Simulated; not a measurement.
**Predicting a coupling of GdS from a short series in isotropic strain**

How does one exchange coupling of GdS follow strain? One row of the series is withheld as a test of the fit.

Calculated with an electronic-structure code; PBEsol with U = 6 eV on Gd f; plane-wave spin-polarised DFT, collinear, default PAW files, exchange couplings from one run's states.

### Step 1. The starting structure

It takes space group Fm-3m (No. 225, cubic). The conventional cell has a = 5.591 Å, b = 5.591 Å, c = 5.591 Å, α = 90.00°, β = 90.00°, γ = 90.00°. Gd has 6 S at 2.80 Å nearest. S has 6 Gd at 2.80 Å nearest. Farther neighbours and most contacts between anions are not listed.

### Step 2. The reference run

input.yaml reads:

```yaml
crystal:
  lattice:
    - [0.0, 2.7955983963, 2.7955983963]
    - [2.7955983963, 0.0, 2.7955983963]
    - [5.5911967926, 5.5911967926, 0.0]
  atoms:
    - { symbol: Gd, position: [0.0, 0.0, 0.0], spin: 7.1 }
    - { symbol: Gd, position: [0.0, 0.0, 0.5], spin: -7.1 }
    - { symbol: S, position: [0.5, 0.5, 0.25] }
    - { symbol: S, position: [0.5, 0.5, 0.75] }
magnetization:
  spin_polarized: true
kpoints:
  mp_grid: { grid: [8, 8, 4] }
  band_path:
    path:
      - [0.0, 0.0, 0.0]
      - [0.0, 0.0, -0.5]
      - [0.3125, 0.625, 0.125]
      - [0.3125, 0.6875, 0.5]
      - [0.5, 0.5, 0.5]
      - [0.0, 0.0, 0.0]
      - [0.34375, 0.6875, 0.6875]
    npoints: 11
hamiltonian:
  xc: pbesol
  hubbard:
    sites: [{ species: Gd, l: f, u_eff: 6.0 }]
    projectors: ortho-atomic
scf:
  occupations: { method: fermi_dirac, width: 0.05 }
  lower_state_search: "off"
output:
  write_bands: true
  eigenstates:
    nscf_kmesh: { grid: [8, 8, 4] }
    top_band: c72
    exchange_couplings: { magnetic: [{ species: Gd }] }
checkpoint:
  read: ground.run
```

Started as:

```bash
dft run input.yaml --threads 4 --pin off --max-ram 8192MiB --backend cpu --events-out ev --progress --plain --runs-dir out
```

Numbers of over 12 decimals in the logs are rounded to 6 here.

The log of the run:

```text
[...]
k-point 1 ↑: bands = [... 20 lower, 9.7225, 10.0872, 10.0872, 13.6546, 13.8304, 13.8304, 14.9181, 15.1116, ... 10 higher]
  k-point 2 ↑: bands = [... 20 lower, 9.1967, 9.4526, 9.4526, 13.7538, 14.3055, 14.3055, 14.4245, 15.1402, ... 10 higher]
  k-point 34 ↓: bands = [... 20 lower, 8.8639, 8.9199, 8.9768, 14.4020, 14.8779, 14.8887, 14.9486, 15.9925, ... 10 higher]
Occupation matrices written to <dir>
[key lines of the parts left out:]
SCF converged after 2 iterations
Magnetization: -0.0000 μB (24.0000 up, 24.0000 down)
Free energy (F): -20233.815990 eV
Fermi energy:    13.717325 eV
```

Wall time 2.9 min (4 threads of Arm Neoverse V1, shared host); peak memory 2.3 GiB; 11 min of CPU time.

The state is antiferromagnetic, the couplings are taken by the formula for constrained moments, and E = −Σ J_ij e_i·e_j over ordered pairs of unit vectors. The series follows the Gd–Gd pairs at 5.59 Å that are the strongest in this run. The other runs scale the cell and the atoms with it by 1 + ε, without relaxing, and converge the same order anew.

### Step 3. The series

| strain ε (%) | J (meV) | mean-field temperature (K) | largest moment (μB) | cheapest rotation on the mesh | gap |
| --- | --- | --- | --- | --- | --- |
| -4 | -1.63 | 118 | 7.02 | negative | none |
| -2 | -1.515 | 113 | 7.05 | negative | none |
| 0 | -1.438 | 110 | 7.07 | negative | none |
| +2 | ? | ? | ? | ? | ? |
| +4 | -1.385 | 109 | 7.12 | negative | none |

Not in the table, since the run failed, left the order or spin state, lacked empty bands or strained the cell another way: uniaxial strain -3 % (along the conventional c) (J = -1.50 meV, largest moment 7.05 μB) and uniaxial strain +3 % (along the conventional c) (J = -1.45 meV, largest moment 7.08 μB). The cheapest rotation is the lowest energy of a small turn of the moments; a negative one marks a state that is not the lowest by its couplings. Wanted: J at strain ε = +2 %.

### Step 4. The fit

J is a net of several terms, and no law is assured; as a first guess try a power of the distance, |J| ∝ d^(−n), a straight line of ln|J| against ln(1 + ε): ln|J| = a + b ln(1 + ε), with n = −b.

| x = ln(1 + ε) | y = ln\|J\| | x − x̄ | y − ȳ | fit |
| --- | --- | --- | --- | --- |
| -0.04082 | 0.4886 | -0.0354 | 0.0903 | 0.4679 |
| -0.02020 | 0.4154 | -0.0148 | 0.0172 | 0.4273 |
| 0 | 0.3633 | 0.00545 | -0.0350 | 0.3875 |
| 0.03922 | 0.3257 | 0.0447 | -0.0725 | 0.3103 |

With x̄ = -0.005451 and ȳ = 0.3982, least squares gives b = Σ(x − x̄)(y − ȳ)/Σ(x − x̄)² = -1.969 and a = ȳ − b x̄ = 0.3875. At x = 0.01980 the line gives y = 0.3485, so J = -1.42 meV.

### Step 5. Summary of results

| Item | Value |
| --- | --- |
| J predicted by the fit | -1.42 meV |
| J of the withheld run | -1.40 meV |
| mean-field temperature of the withheld run | 109 K |
| largest moment of the withheld run | 7.10 μB |
| its cheapest rotation and gap | negative, none |

**Reading.** The fit predicts -1.42 meV, and the withheld run gave -1.40 meV: a miss of 1.4 %. The line holds the rows used within 3 % of J. The mean exponent is n = 2.0; between neighbouring rows it runs from 0.96 to 3.5. In 5 of the 5 runs the program gave no Tyablikov temperature (state not lowest). In every row the state is not the lowest by its own couplings, so another order may lie lower. Where the cheapest rotation is negative the state is not the lowest by its own couplings, or nearly so, and the mean-field temperature can be that of another order; the fit is made on J alone.

Caveats: Leaving out the upper third of the empty bands moves the rigid couplings by up to 4.8 % in these runs, a measure of how firm the rows are. Computed site moments are counted inside spheres whose size follows the cell. Atoms were strained with the cell and not relaxed. Couplings of f moments are uncertain: rigid ones can be several times the constrained ones, and both can miss. Temperatures are mean-field values for classical spins, which lie above the model's own transition. Against total energies, these couplings put the other orders at 18 meV («antiferro q=(0,1/2,1/2) +−», self-consistent 18) and 17 meV («ferro +», self-consistent 19) a magnetic atom above «antiferro q=(0,0,1/2) +−» (free energies at a smearing of 0.05 eV; pairs out to 11.2 Å, the last 1 Å of which moves the sums by up to 1.6 meV; q in fractions of the reciprocal vectors of the smallest cell). The cell is a computed entry of a database, at its computed volume; whether it is the phase that this substance takes at low temperature was not checked, so the results belong to this structure alone. Left out of this account: 1 Monte Carlo run that failed a check (kept pairs that miss the full mean field or do not join the spins in all directions, a cold end out of equilibrium, or a doubtful anisotropy). The program's own search for lower states was off in the run that this rests on. The 4f shell is half filled, so it carries no orbital moment to first order.

[Logs and program files are shortened in this print: banners, set-up blocks, solver, clock and traceback lines can be left out without a mark of their own.]

[Logs are printed without paths, hosts, clocks, repeated set-up lines and the standing remarks that a program may print on its own settings, such as how far it seeks lower states.]

[Hosts, paths, dates, database ids (printed as entryN), source tags and the programs' standing remarks are cut or masked in the printed files.]

[Where a cell is said to come from a database of computed structures, the database is the Materials Project.]
